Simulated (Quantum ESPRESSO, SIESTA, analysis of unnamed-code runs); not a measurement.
# Cu2O (Pn-3m):V_Cu (site 1), a ladder of methods on one cell (SIESTA), part 2 of 3

We place the charge-transition levels of V_Cu (site 1) in Cu2O (Pn-3m) with atom-centred orbitals, then repeat the energies at other levels of method to see what holds. Model: a cell of 72 host atoms with 1 Cu taken out.

SIESTA 5.4.2; SIESTA numerical-orbital DFT, PBEsol, DZP basis, PseudoDojo 0.4.1 potentials converted to PSML; charged supercells in a uniform background, point-charge correction with alignment at far sites.

So far. Step 2 (Band edges): The gap at this level is 0.46 eV.

In doubt: a PseudoDojo file used here is known to give poor structures and forces, which bears on pressures, cells, forces and phonons.

### 3. Relaxing each charge state

Level of this step: SIESTA numerical-orbital DFT, PBEsol, DZP basis, PseudoDojo 0.4.1 potentials converted to PSML; relaxation of all atoms of a defect supercell (SIESTA).

Each state starts from the atoms near the defect displaced at random, so that no symmetry of the ideal site is imposed. An odd electron count needs spin polarisation, and the total moment is held fixed to keep the state apart from its neighbours in spin. Basis functions without a nucleus stand at the vacant site, for electrons that may collect there. Charge 0 is shown in full.

Contents of defect.fdf:

```
SystemName                      Cu47O24
SystemLabel                     defect
NumberOfSpecies                 3
NumberOfAtoms                   72
%block ChemicalSpeciesLabel
  1   29 Cu
  2    8 O
  3  -29 Cu_ghost
%endblock ChemicalSpeciesLabel
LatticeConstant                 1.0 Ang
%block LatticeVectors
     8.487276000     4.243638000     0.000000000
    -8.487276000     8.487276000     0.000000000
     0.000000000     0.000000000     8.487276000
%endblock LatticeVectors
AtomicCoordinatesFormat         Fractional
%block AtomicCoordinatesAndAtomicSpecies
     0.166666745     0.041666686     0.125000059  1
     0.500892364     0.379076286     0.127028850  1
     0.833333412     0.208333353     0.125000059  1
     0.166666588     0.291666647     0.125000059  1
     0.499999922     0.124999980     0.125000059  1
     0.833333255     0.458333314     0.125000059  1
     0.000000000     0.125000059     0.374999941  1
     0.329464311     0.460342352     0.375386838  1
     0.666966940     0.287753375     0.376670119  1
     0.000000000     0.374999941     0.374999941  1
     0.330275827     0.209012027     0.370525149  1
     0.666666667     0.041666608     0.374999941  1
     0.000000000     0.000000000     0.000000000  2
     0.335979440     0.333312007     0.005088832  2
     0.666666667     0.166666667     0.000000000  2
     0.000000000     0.250000000     0.250000000  2
     0.333333333     0.083333333     0.250000000  2
     0.669156047     0.413566138     0.249878782  2
     0.164096359     0.044509658     0.626724815  1
     0.834349745     0.208072715     0.630745838  1
     0.161806886     0.288534576     0.625886751  1
     0.501868914     0.122002932     0.622397478  1
     0.836662210     0.456830881     0.628367155  1
     0.000000000     0.125000059     0.874999941  1
     0.335443210     0.455007432     0.874993588  1
     0.663668803     0.294397736     0.875606479  1
     0.000000000     0.374999941     0.874999941  1
     0.335802192     0.206994016     0.879493621  1
     0.666666667     0.041666608     0.874999941  1
     0.000000000     0.000000000     0.500000000  2
     0.337967633     0.336708142     0.499150766  2
     0.666383181     0.164478648     0.494935331  2
     0.000000000     0.250000000     0.750000000  2
     0.328608892     0.080199481     0.751403249  2
     0.663008793     0.415642641     0.754430502  2
     0.166666745     0.541666686     0.125000059  1
     0.500000078     0.875000020     0.125000059  1
     0.833333412     0.708333353     0.125000059  1
     0.166666588     0.791666647     0.125000059  1
     0.499999922     0.624999980     0.125000059  1
     0.833333255     0.958333314     0.125000059  1
     0.000000000     0.625000059     0.374999941  1
     0.333333333     0.958333392     0.374999941  1
     0.666666667     0.791666726     0.374999941  1
     0.000000000     0.874999941     0.374999941  1
     0.333333333     0.708333274     0.374999941  1
     0.671731904     0.543763622     0.372887583  1
     0.000000000     0.500000000     0.000000000  2
     0.333333333     0.833333333     0.000000000  2
     0.666666667     0.666666667     0.000000000  2
     0.000000000     0.750000000     0.250000000  2
     0.333333333     0.583333333     0.250000000  2
     0.666666667     0.916666667     0.250000000  2
     0.166007261     0.542838565     0.630535655  1
     0.500000078     0.875000020     0.625000059  1
     0.836072619     0.712335321     0.622936673  1
     0.166666588     0.791666647     0.625000059  1
     0.497353857     0.621302997     0.627898492  1
     0.833333255     0.958333314     0.625000059  1
     0.000000000     0.625000059     0.874999941  1
     0.333333333     0.958333392     0.874999941  1
     0.666666667     0.791666726     0.874999941  1
     0.000000000     0.874999941     0.874999941  1
     0.333333333     0.708333274     0.874999941  1
     0.662722621     0.541016407     0.879120673  1
     0.000000000     0.500000000     0.500000000  2
     0.333333333     0.833333333     0.500000000  2
     0.661334976     0.666297271     0.500932116  2
     0.000000000     0.750000000     0.750000000  2
     0.334209140     0.579668679     0.751917863  2
     0.666666667     0.916666667     0.750000000  2
     0.500000078     0.375000020     0.625000059  3
%endblock AtomicCoordinatesAndAtomicSpecies
%block kgrid.MonkhorstPack
    1   0   0  0.25
    0   1   0  0.25
    0   0   1  0.25
%endblock kgrid.MonkhorstPack
XC.Functional                   GGA
XC.Authors                      PBEsol
PAO.BasisSize                   DZP
PAO.EnergyShift                 0.005 Ry
Mesh.Cutoff                     300 Ry
Spin                            polarized
%block DM.InitSpin
    23   0.200
    26   0.200
    31   0.200
    35   0.200
    65   0.200
%endblock DM.InitSpin
Spin.Fix                        true
Spin.Total                      1.0
OccupationFunction              FD
ElectronicTemperature           0.01 eV
MaxSCFIterations                150
SCF.MustConverge                true
SCF.Mixer.Method                Pulay
SCF.Mixer.Weight                0.1
SCF.Mixer.History               10
SCF.DM.Tolerance                3.0e-4
SCF.H.Tolerance                 3.0e-3 eV
WriteForces                     true
Charge.Mulliken                 end
SaveRho                         true
SaveElectrostaticPotential      true
Charge.Hirshfeld                end
Charge.Voronoi                  end
MD.TypeOfRun                    Broyden
MD.Steps                        90
MD.MaxForceTol                  0.04 eV/Ang
MD.MaxDispl                     0.15 Ang
WriteCoorStep                   true
AtomCoorFormatOut               Fractional
%block Geometry.Constraints
  atom [72]
%endblock Geometry.Constraints
```

Command:

```
$ OMP_NUM_THREADS=1 siesta defect.fdf > defect.out
```

The program printed:

```text
Version         : 5.4.2

                           ***********************
                           *  WELCOME TO SIESTA  *
                           ***********************

[...]
reinit: Reading from file defect.fdf

reinit: -----------------------------------------------------------------------
reinit: System Name: Cu47O24
reinit: -----------------------------------------------------------------------
reinit: System Label: defect
reinit: -----------------------------------------------------------------------

[...]
initatom: Reading input for the pseudopotentials and atomic orbitals ----------
Species number:   1 Atomic number:   29 Label: Cu
Species number:   2 Atomic number:    8 Label: O
Species number:   3 Atomic number:  -29 Label: Cu_ghost (floating PAOs)

[... pseudopotential checks and orbital generation ...]

prinput: Basis input

PAO.BasisType split

%block ChemicalSpeciesLabel
    1   29 Cu                      # Species index, atomic number, species label
    2    8 O                       # Species index, atomic number, species label
    3  -29 Cu_ghost                # Species index, atomic number, species label
%endblock ChemicalSpeciesLabel

%block PAO.Basis                 # Define Basis set
# WARNING: This information might be incomplete!
Cu                    5                    # Species label, number of l-shells
 n=3   0   1                         # n, l, Nzeta
   2.281
   1.000
 n=4   0   2                         # n, l, Nzeta
   6.817      4.710
   1.000      1.000
 n=3   1   1                         # n, l, Nzeta
   2.547
   1.000
 n=4   1   1                         # n, l, Nzeta
   6.817
   1.000
 n=3   2   2                         # n, l, Nzeta
   4.548      2.614
   1.000      1.000
O                     2                    # Species label, number of l-shells
 n=2   0   2                         # n, l, Nzeta
   3.812      2.360
   1.000      1.000
 n=2   1   2 P   1                   # n, l, Nzeta, Polarization, NzetaPol
   4.715      2.899
   1.000      1.000
Cu_ghost              5                    # Species label, number of l-shells
 n=3   0   1                         # n, l, Nzeta
   2.281
   1.000
 n=4   0   2                         # n, l, Nzeta
   6.817      4.710
   1.000      1.000
 n=3   1   1                         # n, l, Nzeta
   2.547
   1.000
 n=4   1   1                         # n, l, Nzeta
   6.817
   1.000
 n=3   2   2                         # n, l, Nzeta
[...]
%endblock PAO.Basis

prinput: ----------------------------------------------------------------------

coor:   Atomic-coordinates input format  =     Fractional

[...]
siesta: System type = bulk

initatomlists: Number of atoms, orbitals, and projectors:     72  1224  1158

[... echo of the settings ...]

siesta: k-grid: Number of k-points = 1
siesta: k-points from Monkhorst-Pack grid
siesta: k-cutoff (effective) =     4.244 Ang
siesta: k-point supercell and displacements
siesta: k-grid:     1     0     0      0.250
siesta: k-grid:     0     1     0      0.250
siesta: k-grid:     0     0     1      0.250

diag: Algorithm                                     = D&C
diag: Absolute tolerance                            =  0.100E-15
diag: Orthogonalization factor                      =  0.100E-05

superc: Internal auxiliary supercell:     3 x     3 x     3  =      27
superc: Number of atoms, orbitals, and projectors:   1944  33048  31266

siesta: Constraint (1): pos
  [ 72 ]

                     ====================================
                        Begin Broyden opt. move =      0
                     ====================================

[...]
superc: Internal auxiliary supercell:     3 x     3 x     3  =      27
superc: Number of atoms, orbitals, and projectors:   1944  33048  31266

outcell: Unit cell vectors (Ang):
        8.487276    4.243638    0.000000
       -8.487276    8.487276    0.000000
        0.000000    0.000000    8.487276

outcell: Cell vector modules (Ang)   :    9.489063   12.002821    8.487276
outcell: Cell angles (23,13,12) (deg):     90.0000     90.0000    108.4349
outcell: Cell volume (Ang**3)        :    917.0568
[...]
Initializing Density Matrix...

[...]
DM filled with atomic data (user-defined):

InitMesh: MESH = 96 x 120 x 90 = 1036800
InitMesh: Mesh cutoff (required, used) =   300.000   306.941 Ry

[...]
iscf     Eharris(eV)        E_KS(eV)     FreeEng(eV)     dDmax     Ef_up Ef_dn(eV) dHmax(eV)
   scf:    1  -249548.803693  -251912.245817  -251912.253886  1.681362  1.288398  1.235100 35.185618
[...]
scf:    2  -253310.606331  -252725.829385  -252725.833425  0.870509 -0.336586 -0.706482 20.621521
[...]
scf:    3  -253097.356644  -252979.098673  -252979.098744  0.392684 -1.697245 -2.352358  9.430660
[...]
scf:    4  -253004.215033  -252994.944498  -252994.944996  0.064587 -1.982812 -2.769480  2.984300
[...]
scf:    5  -252997.574079  -252996.564739  -252996.565248  0.023481 -2.100075 -2.901922  1.194652
[...]
scf:    6  -252997.023486  -252996.912112  -252996.912557  0.025454 -2.209183 -3.007880  0.451193
[...]
scf:    7  -252996.978624  -252996.950119  -252996.950558  0.005574 -2.236352 -3.028558  0.155225
[...]
scf:    8  -252996.984675  -252996.969005  -252996.969413  0.008585 -2.278872 -3.059311  0.096809
[...]
scf:    5  -252997.591025  -252997.590970  -252997.591594  0.000177 -2.359295 -3.112438  0.012838
[...]
scf:    6  -252997.591081  -252997.591035  -252997.591658  0.000328 -2.361035 -3.112320  0.004388
[...]
scf:    7  -252997.591054  -252997.591045  -252997.591669  0.000104 -2.361590 -3.112294  0.003193
[...]
scf:    8  -252997.591052  -252997.591049  -252997.591672  0.000060 -2.361817 -3.112281  0.002696
     spin moment: {S} , |S| = {        0.0        0.0    1.00000 }     1.00000

SCF Convergence by DM+H criterion
[...]
SCF cycle converged after 8 iterations

[...]
siesta: E_KS(eV) =          -252997.5910

siesta: Atomic forces (eV/Ang):
     1   -0.013714    0.021738    0.012161
     2   -0.014193    0.010772   -0.006278
     3   -0.014096    0.012826   -0.010517
     4   -0.007766    0.004702    0.008865
     5   -0.010810    0.012133    0.000779
     6    0.004049   -0.005584   -0.007933
     7    0.001720   -0.012017    0.009193
     8    0.025505    0.021829    0.029562
     9   -0.001579   -0.002211   -0.004809
    10   -0.016036   -0.010867    0.000039
[...]
68    0.010976    0.004704   -0.002468
    69    0.007037   -0.001311   -0.012947
    70    0.003080    0.006678    0.004060
    71   -0.008145   -0.006404   -0.001459
    72   -0.003715   -0.003147    0.001668
   Tot   -0.002007    0.004404   -0.006724
   Max    0.033487
   Res    0.010325    sqrt( Sum f_i^2 / 3N )
   Max    0.033487    constrained

Stress tensor Voigt[x,y,z,yz,xz,xy] (kbar):       20.28       17.92       18.01        1.02        0.56       -0.29
[...]
outcoor: Relaxed atomic coordinates (fractional):
    0.16863950    0.04430230    0.12753475   1       1  Cu
    0.50109675    0.37438028    0.12680851   1       2  Cu
    0.83034450    0.21007912    0.12324107   1       3  Cu
    0.16545105    0.29162573    0.12687148   1       4  Cu
    0.49967777    0.12940956    0.12539032   1       5  Cu
    0.83561613    0.45831930    0.12429587   1       6  Cu
   -0.00119706    0.12598812    0.37422339   1       7  Cu
    0.33728226    0.45279366    0.38503514   1       8  Cu
    0.66980257    0.29037200    0.37278421   1       9  Cu
   -0.00234322    0.37597039    0.37875666   1      10  Cu
[...]
0.00225821    0.00210687   -0.00030931   2      13  O
    0.33293314    0.33269451    0.00244481   2      14  O
    0.66498111    0.17231103   -0.00499792   2      15  O
   -0.00306385    0.25154748    0.24985213   2      16  O
    0.33433405    0.09076032    0.25566763   2      17  O
    0.66953683    0.41695721    0.25080949   2      18  O
[...]
-0.00162397   -0.00001441    0.49910251   2      30  O
    0.35752088    0.34011005    0.51909656   2      31  O
    0.66714441    0.16601238    0.50099363   2      32  O
    0.00755986    0.25180031    0.74287859   2      33  O
[...]
0.33259780    0.95781891    0.87532303   1      61  Cu
    0.66634924    0.78808412    0.87564409   1      62  Cu
    0.00015348    0.87565630    0.87520095   1      63  Cu
    0.33262618    0.70727566    0.87536110   1      64  Cu
    0.66310357    0.53364425    0.86588357   1      65  Cu
[...]
0.33401807    0.83362918    0.49570670   2      67  O
    0.66519305    0.66682462    0.49987436   2      68  O
    0.00082682    0.75027885    0.75002062   2      69  O
    0.33206884    0.58198081    0.75032286   2      70  O
    0.66589782    0.91591039    0.75437130   2      71  O
    0.50000008    0.37500002    0.62500006   3      72  Cu_ghost

[...]
siesta: Final energy (eV):
siesta:  Band Struct. =  -35998.144263
siesta:       Kinetic =  118490.654555
siesta:       Hartree =   89929.873544
[...]
siesta:         Exch. =  -30394.439231
siesta:         Corr. =   -1809.245308
[...]
siesta:   Exch.-corr. =  -32203.684539
siesta:  Ion-electron = -300688.615311
siesta:       Ion-ion = -128525.819297
[...]
siesta:         Total = -252997.591049
siesta:      Fermi_up =      -2.361817
siesta:      Fermi_dn =      -3.112281

siesta: Stress tensor (static) (eV/Ang**3):
siesta:     0.012656   -0.000179    0.000348
siesta:    -0.000179    0.011183    0.000637
siesta:     0.000348    0.000637    0.011240

siesta: Cell volume =        917.056799 Ang**3

siesta: Pressure (static):
siesta:                Solid            Molecule  Units
siesta:          -0.00012735         -0.00012341  Ry/Bohr**3
siesta:          -0.01169274         -0.01133100  eV/Ang**3
siesta:         -18.73383648        -18.15426055  kBar

[...]
mulliken: Qtot =      519.000

[...]
mulliken: Qtot =      518.000

Mulliken Atomic Populations:
Atom #   charge [q] valence [e]      Sz [e]  Species
     1     0.430956   18.569044    0.016561  Cu
     2     0.447813   18.552187    0.030216  Cu
     3     0.438192   18.561808    0.019385  Cu
     4     0.454209   18.545791    0.014029  Cu
     5     0.422656   18.577344    0.014017  Cu
     6     0.454206   18.545794    0.014537  Cu
     7     0.452142   18.547858    0.011302  Cu
     8     0.375504   18.624496    0.029161  Cu
     9     0.449451   18.550549    0.016992  Cu
    10     0.440192   18.559808    0.013883  Cu
[...]
13    -0.866959    6.866959    0.007934  O
    14    -0.880558    6.880558    0.014718  O
    15    -0.851927    6.851927    0.011177  O
    16    -0.867100    6.867100    0.009938  O
    17    -0.849769    6.849769    0.011335  O
    18    -0.880892    6.880892    0.015063  O
[...]
30    -0.866447    6.866447    0.008456  O
    31    -0.825104    6.825104    0.024772  O
    32    -0.881400    6.881400    0.009549  O
    33    -0.857406    6.857406    0.015788  O
[...]
61     0.450206   18.549794    0.012362  Cu
    62     0.433532   18.566468    0.010812  Cu
    63     0.434893   18.565107    0.004700  Cu
    64     0.443044   18.556956    0.005678  Cu
    65     0.370738   18.629262    0.017274  Cu
[...]
67    -0.857227    6.857227    0.007966  O
    68    -0.882022    6.882022    0.012380  O
    69    -0.866516    6.866516    0.008508  O
    70    -0.881752    6.881752    0.009822  O
    71    -0.857811    6.857811    0.008057  O
    72    19.422314   -0.422314   -0.000680  Cu_ghost
 Total    19.000000                1.000000

[...]
Job completed
```

The steps and moves of this run count from the displaced start.

Relaxation path:

```csv
step,energy less that of the first step (eV),largest force (eV/Å)
0,0.0000,2.1258
1,-0.3060,0.7050
2,-0.3676,0.3615
3,-0.4036,0.3390
4,-0.4371,0.3175
5,-0.4702,0.2738
6,-0.5162,0.2070
7,-0.5349,0.1753
8,-0.5527,0.1024
9,-0.5631,0.0945
10,-0.5787,0.0889
11,-0.5917,0.0992
12,-0.6008,0.0616
13,-0.6073,0.0451
```

The atoms that moved most (Å):

```csv
atom,dx,dy,dz,length
O35,-0.136,-0.139,-0.186,0.269
O31,0.137,0.111,0.170,0.245
Cu21,0.090,0.132,-0.040,0.165
Cu11,-0.005,0.096,0.129,0.161
Cu23,-0.131,-0.089,0.014,0.159
Cu8,0.130,-0.031,0.083,0.157
Cu65,0.066,-0.061,-0.111,0.143
O66,-0.055,-0.053,0.074,0.106
```

The atoms nearest to the centre after the run:

```csv
atom,distance (Å)
O35,1.566
O31,1.566
Cu11,2.874
Cu23,2.876
Cu8,2.884
Cu21,2.887
Cu65,2.887
Cu26,2.888
```

Energies on the run's own zero. States near gap, by row:

```csv
spin,k,band,energy (eV),filled by count
up,0,515,-3.328,1
up,0,516,-3.285,1
up,0,517,-3.239,1
up,0,518,-3.187,1
up,0,519,-3.103,1
up,0,520,-2.069,0
up,0,521,-1.698,0
up,0,522,-1.432,0
up,0,523,-1.198,0
down,0,514,-3.391,1
down,0,515,-3.297,1
down,0,516,-3.267,1
down,0,517,-3.221,1
down,0,518,-3.165,1
down,0,519,-3.059,0
down,0,520,-2.05,0
down,0,521,-1.677,0
down,0,522,-1.413,0
```

Spin density in the ac plane at fractional y = 0.375, through the centre, with atoms of Cu and O within 0.45 Å of it.

Ten even steps from '0' (-0.11 × 1e-2 e/Å³) to '9' (4.86 × 1e-2 e/Å³), each cell a mean:
```
000000000000000000000000000
300000000000000000000000000
251000000000000000000000025
220000000000000000000000013
100000000000000000000000000
000000000000000002200000000
000000000000000001200000000
000000000000000000000000000
000000000000000000000000000
000000000000000000000000000
000000000100000000000000000
000000001310000000000000000
000000000100000000000000000
210000000000000000000000001
261000000000000000000000035
210000000000000000000000012
000000000000000000000000000
000000000000000000100000000
000000000000000000000000000
000000000000339200000000000
000000000000339200000000000
000000000000675100000000000
000000000000111000000000000
000000001000000000000000000
```
Columns run along a (9.5 Å), rows up along c (8.5 Å). Atoms in or near the plane, at fractional coordinates: Cu at (0.50, 0.13), Cu at (0.00, 0.38), Cu at (0.00, 0.87), O at (0.36, 0.52), O at (0.64, 0.73).

Valence density in the ac plane at fractional y = 0.375, through the centre, with atoms of Cu and O within 0.45 Å of it. It is the smooth field of the valence electrons, not physical close to the nuclei.

Values in e/Å³, 13 rows by 16 columns, each cell a mean:
```
 5  0  0  0  0  1  1  0  0  0  0  0  0  0  0  3
23  2  0  0  0  0  0  0  0  0  0  0  0  0  0 15
 5  1  0  0  0  0  0  0  0  1  1  1  0  0  0  3
 0  0  0  0  0  0  0  0  0  2  3  1  0  0  0  0
 0  0  0  0  0  0  0  0  0  0  1  0  0  0  0  0
 0  0  0  0  0  1  2  0  0  0  0  0  0  0  0  0
 1  0  0  0  0  2  2  0  0  0  0  0  0  0  0  1
16  1  0  0  0  1  0  0  0  0  0  0  0  0  0 12
14  1  0  0  0  0  0  0  0  0  1  1  0  0  0 10
 0  0  0  0  0  0  0  0  0  1  3  1  0  0  0  0
 0  0  0  0  0  0  0  7 12  1  1  1  0  0  0  0
 0  0  0  0  0  0  1 13 19  2  0  0  0  0  0  0
 0  0  0  0  1  2  1  1  2  0  0  0  0  0  0  0
```
Columns run along a (9.5 Å), rows up along c (8.5 Å). Atoms in or near the plane, at fractional coordinates: Cu at (0.50, 0.13), Cu at (0.00, 0.38), Cu at (0.00, 0.87), O at (0.36, 0.52), O at (0.64, 0.73).

The states that were run, at one point at (¼, ¼, ¼), on 1 MPI rank of Arm Neoverse V1, shared host:

```csv
charge,moment (μB),outcome,structures computed,largest displacement of a host atom from its site (Å),lowest empty less highest filled level (eV)
−1,0,converged,13,0.28,0.99
+1,0,converged,12,0.22,0.09
0,1,converged,14,0.27,0.04
+1,2,converged,13,0.24,-0.04
```

At charge +1 (moment 2 μB) filled and empty levels, counted over both spins and all k-points, touch or overlap: the last carrier shares a level or a band, or the held moment keeps an electron of one spin above an empty level of the other.

Against the host's sites the lattice moves most at charge −1 (0.28 Å); the smallest move among the states is 0.22 Å.

[end of part 2 of 3]

[Logs are printed without paths, hosts, clocks, repeated set-up lines and the standing remarks that a program may print on its own settings, such as how far it seeks lower states.]

[Hosts, paths, dates, database ids (printed as entryN), source tags and the programs' standing remarks are cut or masked in the printed files.]

[For some hosts the program warned that the k-mesh of the response run may be too coarse for force constants and the static dielectric constant; such warnings are not shown here.]

[Charge tables in the logs are Mulliken or Hirshfeld populations, whose sizes and signs can differ; where basis functions stand at a vacancy, SIESTA counts their charge against the missing atom's valence.]

[In relaxation paths of CP2K, step 0 can be the structure after the first move, since the trajectory file begins there, and the last row can be the final structure solved once more.]

[This study's Quantum ESPRESSO runs used version 7.5.]
